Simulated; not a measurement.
# The substitutional impurity Mg_Al in AlN (P6_3mc) at charge 0, part 2 of 3

Aim: the structure, spin and electronic states of Mg_Al in AlN (P6_3mc) with charge 0. The model is a cell of 72 host atoms with 1 Al taken out and 1 Mg put in.

Plane-wave PAW DFT, r2SCAN and HSE06; relaxation and single points of a defect supercell.

So far: The starting structure; Relaxation, r2SCAN.

### Step 3. Geometry, HSE06

Level of this step: plane-wave PAW DFT, HSE06; relaxation of all atoms of a supercell; PAW set soft_1.

A change of functional changes the forces, most of all where a carrier localises, so the structure is relaxed again under HSE06.

q0_M1.hrelax/input.yaml

```yaml
crystal:
  checkpoint: "../q0_M1.relax.run"
  host: checkpoint
basis:
  ecutwfc: 420
  xc_grid: 2
hamiltonian:
  xc: hse06
  pseudopotentials: { kind: paw, paw: { folder: soft_1 } }
kpoints:
  mp_grid: { grid: [1, 1, 1], shift: [0.25, 0.25, 0.25] }
magnetization:
  spin_polarized: true
  initial_magnetization: 1
  spin_locking: { lock_magnetization: hard }
scf:
  occupations: { method: fixed }
  max_iter: 80
output:
  forces: true
  charged_corrections:
    epsilon: [4.49, 4.49, 4.72]
    static_epsilon: [8.15, 8.15, 9.65]
    defect_position: [0.444444, 0.555556, 0.499602]
relax:
  f_tol: 0.03
  max_steps: 40
  escape_saddle: false
checkpoint:
  write: "../q0_M1.hrelax.run"
  compress: false
  write_wavefunctions: true
  write_every: 100000
```

The run is started by

```
> dft run input.yaml --threads 8 --pin off --max-ram 18841MiB --backend cpu --events-out ev --progress --plain --runs-dir out
```

Numbers of over 12 decimals in the logs are rounded to 6 here.

The log of the run:

```text
[...]
Warning: kpoints.mp_grid.shift: disabling space-group detection — at a shift other than 0 and half a step a hybrid functional's run that is held to the crystal's symmetry can end above its lowest state, and by default nothing tells of it, so the full k-mesh [...]
crystal.checkpoint: the structure is that of <dir>, a `relax` run, at its step 15: its result, under r2scan at a charge of 0 e; 72 atoms read, 1 with a starting moment; this deck's functional is hse06; [...]
exact exchange: scf.exx.singularity resolves to wigner_seitz, which cuts the screened interaction at the faces of the exchange supercell's Wigner-Seitz cell, so that each pair interacts once, at the shortest of its separations (the periodic images that this [...]
[...]
davidson cushion auto → on  (no smearing: the cushion is to keep the highest requested band from converging to the state above it; pin scf.eigensolver.cushion to override)
Crystal: 72 atoms, lattice volume = 748.907 Å³
Basis set: ecut = 420 eV, 14685 PW (Γ), exchange–correlation on 128×128×144 points (8 copies of the dense FFT grid, shifted against one another)
Bands: 220, of which v1, the nominal top of the filled ones, is band 148 counted from 1 (147 counted from 0)
Symmetry: 1 space group operations
k-points: 1
[...]
Starting moments: Σ|m| = 1 μB on 1 of 72 sites
[...]
SCF iter  19: F=-34656.691545 eV  HF=-34656.691545 eV  |F-HF|=7.49e-9  |Δ(HF+E_count)|=   1.25e-8  Δρ=1.13e-6 (↑1.13e-6 ↓9.83e-7)  dr2=1.52e-8  dr2_m=4.76e-9  M=1.000 μB ∫|m|=1.110 μB  ethr=5.57e-11  ⟨swp⟩=3.5  Hψ=1001  notcnv=0
SCF 1 converged in 19 iterations: F = -34656.691545 eV  dr2 = 1.52e-8
[...]
Starting moments: Σ|m| = 1 μB on 1 of 72 sites; this step starts from the density that it was given
[...]
Exchange kernel: α = 0.2500, screened, ω = 0.2079 Å⁻¹, Wigner–Seitz truncation, v(0) = 858.6100 eV·Å³, q-mesh 1×1×1, nearest image of the exchange supercell L = 9.32 Å, pair-density grid 45×45×48, without the augmentation charges, whose exchange is taken in [...]
Frozen-core exchange: fock
[...]
SCF iter   7: F=-34673.148757 eV  HF=-34673.148803 eV  |F-HF|=4.54e-5  |Δ(HF+E_count)|=   1.05e-5  Δρ=8.32e-5 (↑8.32e-5 ↓3.56e-5)  dr2=6.20e-5  dr2_m=1.72e-5  M=1.000 μB ∫|m|=1.196 μB  ethr=7.96e-8  ⟨swp⟩=5.0  Hψ=1317  notcnv=0
SCF 2 stopped early in 7 iterations: F = -34673.148757 eV  dr2 = 6.20e-5
  Residual-converged pass: ⟨swp⟩=3.0  Hψ=1118  notcnv=0  max |occ|·‖R‖ = 6.2e-6 eV (tolerance 6.7e-6 eV)  dr2=6.26e-5  dr2_m=1.72e-5  dr2_onsite=4.87e-6  max |Δocc| = 0.0e0
hybrid outer 1: dexx = +2.130e-1 eV, tail = 2.42e-4 eV
SCF iter   1: F=—  HF=-34673.147734 eV  |F-HF|=—  |Δ(HF+E_count)|=         —  Δρ=3.51e-5 (↑3.51e-5 ↓1.61e-5)  dr2=1.54e-5  dr2_m=2.21e-6  M=1.000 μB ∫|m|=1.196 μB  β_m=0.30  ethr=4.10e-7  ⟨swp⟩=3.0  Hψ=975  notcnv=0
[...]
SCF iter   6: F=-34673.147740 eV  HF=-34673.147740 eV  |F-HF|=3.22e-8  |Δ(HF+E_count)|=   3.10e-7  Δρ=1.93e-6 (↑9.78e-7 ↓1.93e-6)  dr2=4.33e-8  dr2_m=6.28e-9  M=1.000 μB ∫|m|=1.196 μB  ethr=3.85e-10  ⟨swp⟩=4.0  Hψ=1132  notcnv=0
SCF 3 converged in 6 iterations: F = -34673.147740 eV  dr2 = 4.33e-8
[...]
hybrid outer 2: dexx = +1.288e-5 eV, tail = 1.18e-7 eV, Δε = 2.50e-3 eV (about 8.14e-5 eV left of the loop's levels), ΔF = 8.52e-3 eV/Å (tail 6.49e-4)
this state was not tested for a lower state beside it, because the functional holds exact exchange (a hybrid, or Hartree-Fock), whose exchange loop this test does not read (fock_operator); [...]
relax step   1: F+E_penalty+E_count = -34673.14774044 eV  Δ(F+E_penalty+E_count) = +0.000e0 eV  max|allowed force component| = 4.817e-1 eV/Å  Δτ_max = 0.0000 Å  (32 SCF iters, accepted)
[...]
relax step   2: F+E_penalty+E_count = -34673.17146081 eV  Δ(F+E_penalty+E_count) = -2.372e-2 eV  max|allowed force component| = 3.046e-1 eV/Å  Δτ_max = 0.0179 Å  (8 SCF iters, dr2 threshold 1.45e-5 eV, accepted)
relax step   3: F+E_penalty+E_count = -34673.18503318 eV  Δ(F+E_penalty+E_count) = -1.357e-2 eV  max|allowed force component| = 6.371e-2 eV/Å  Δτ_max = 0.0328 Å  (14 SCF iters, dr2 threshold 5.80e-6 eV, accepted)
[...]
relax step   4: F+E_penalty+E_count = -34673.18593445 eV  Δ(F+E_penalty+E_count) = -9.013e-4 eV  max|allowed force component| = 2.014e-2 eV/Å  Δτ_max = 0.0045 Å  (10 SCF iters, accepted)
hybrid SCF converged: 2 outer / 10 inner (+0 warm-up), last move |dexx| = 1.15e-7 eV, tail = 2.44e-8 eV
Magnetization: 1.0000 μB (148.0000 up, 147.0000 down)
Absolute magnetization: 1.1797 μB (∫|ρ↑−ρ↓|, with the PAW one-centre terms)
[...]
Per-site moments (μB) at R_I (Å): [(3.830305608055808e-5, 0.778031), (-0.000178938, 0.759934), (0.000838722, 0.778059), [... 69 left out ...]
Free energy (F): -34673.185934 eV
[...]
Internal energy: -34673.185934 eV  (E = F + TS)
E sigma→0 (E₀):  -34673.185934 eV
Fermi energy:    6.186616 (↑ 6.088673, ↓ 6.186616) eV
[...]
--- Forces (eV/Å), atoms counted from 1 ---
  atom   1  Al    -0.00003403    -0.00225322     0.00114242
  atom   2  Al     0.00197203     0.00447047     0.00110665
  [... 6 atoms left out ...]
  atom   9  Al    -0.00411447    -0.00186681    -0.00470627
  [... 1 atom left out ...]
  atom  11  N      0.00017397     0.00107079     0.00689346
  [... 1 atom left out ...]
  atom  13  Al     0.00678153     0.00468921    -0.00528015
  [... 19 atoms left out ...]
  atom  33  Al     0.00313066    -0.00137395    -0.00383769
  atom  34  Mg     0.00272773     0.00761243    -0.02013995
  atom  35  N     -0.00219204     0.00237004     0.00698982
  atom  36  N      0.00001170    -0.00063139     0.00965744
  [... 3 atoms left out ...]
  atom  40  N     -0.00031582     0.00056348    -0.00416824
  atom  41  Al     0.00005487     0.00362219    -0.00198961
  [... 1 atom left out ...]
  atom  43  N      0.00045318    -0.00649840     0.00936804
  [... 29 atoms left out ...]
  max |Σ_I F_I| component: 2.09e-4 eV/Å
--- Band table (eV) ---
[...]
guard bands above this table: 20 of the run's 220 bands. The solve was not asked for them (output.publish_guard_bands: true or output.eigenvalues: true publishes all)
--- Relaxed structure (4 steps of the walk, 4 accepted, 0 SCFs on fresh bases) ---
  F+E_penalty+E_count = -34673.18593445 eV   max|allowed force component| = 2.014e-2 eV/Å
  atoms:
    - { symbol: Al, position: [0.222226, 0.111024, 0.250224], spin: 0.0 }
    - { symbol: Al, position: [0.109419, 0.221334, 0.499069], spin: 0.0 }
    [... 6 atoms left out ...]
    - { symbol: Al, position: [0.219635, 0.443029, 0.251074], spin: 0.0 }
    [... 1 atom left out ...]
    - { symbol: N, position: [0.206832, 0.436767, 0.438686], spin: 0.0 }
    [... 1 atom left out ...]
    - { symbol: Al, position: [0.213522, 0.440013, 0.751399], spin: 0.0 }
    [... 19 atoms left out ...]
    - { symbol: Al, position: [0.556717, 0.443058, 0.251093], spin: 0.0 }
    - { symbol: Mg, position: [0.444151, 0.555399, 0.489005], spin: 0.0 }
    - { symbol: N, position: [0.562624, 0.437172, 0.438678], spin: 0.0 }
    - { symbol: N, position: [0.444536, 0.555257, 0.193261], spin: 0.0 }
    [... 3 atoms left out ...]
    - { symbol: N, position: [0.444488, 0.555408, 0.712001], spin: 1.0 }
    - { symbol: Al, position: [0.556772, 0.780136, 0.251082], spin: 0.0 }
    [... 1 atom left out ...]
    - { symbol: N, position: [0.563033, 0.792945, 0.438775], spin: 0.0 }
    [... 29 atoms left out ...]
```

It took 12 min on 8 threads of Arm Neoverse V1, shared host; peak memory 3.4 GiB; 1.6 h of CPU time.

Relaxation path:

| step | energy less that of the first step (eV) | largest force component (eV/Å) |
| --- | --- | --- |
| 1 | 0.0000 | 0.4817 |
| 2 | -0.0237 | 0.3046 |
| 3 | -0.0373 | 0.0637 |
| 4 | -0.0382 | 0.0201 |

The atoms that moved most (Å):

| atom | dx | dy | dz | length |
| --- | --- | --- | --- | --- |
| Mg34 | 0.001 | 0.001 | -0.040 | 0.040 |
| N40 | -0.001 | -0.001 | 0.037 | 0.037 |
| Al13 | -0.023 | -0.014 | 0.008 | 0.028 |
| Al37 | 0.023 | -0.013 | 0.008 | 0.027 |
| Al45 | 0.000 | 0.027 | 0.006 | 0.027 |
| Al38 | 0.000 | 0.000 | 0.011 | 0.011 |
| Al41 | 0.000 | 0.006 | 0.004 | 0.007 |
| N36 | 0.001 | 0.001 | 0.007 | 0.007 |

The largest force component ends at 0.0201 eV/Å, within the tolerance of 0.03 eV/Å. The energy fell by 0.04 eV.

Neighbours of Mg34 at the end:

| atom | distance (Å) |
| --- | --- |
| N35 | 1.975 |
| N11 | 1.980 |
| N43 | 1.981 |
| N40 | 2.220 |
| N36 | 2.945 |
| Al9 | 2.983 |
| Al41 | 2.984 |
| Al33 | 2.984 |

(Continued in part 3 of 3.)

[Logs are printed without paths, hosts, clocks, repeated set-up lines and the standing remarks that a program may print on its own settings, such as how far it seeks lower states.]

[Hosts, paths, dates, database ids (printed as entryN), source tags and the programs' standing remarks are cut or masked in the printed files.]

[A defect's name tells the site on which it was built; relaxed atoms can leave that site.]

[For some hosts the program warned that the k-mesh of the response run may be too coarse for force constants and the static dielectric constant; such warnings are not shown here.]
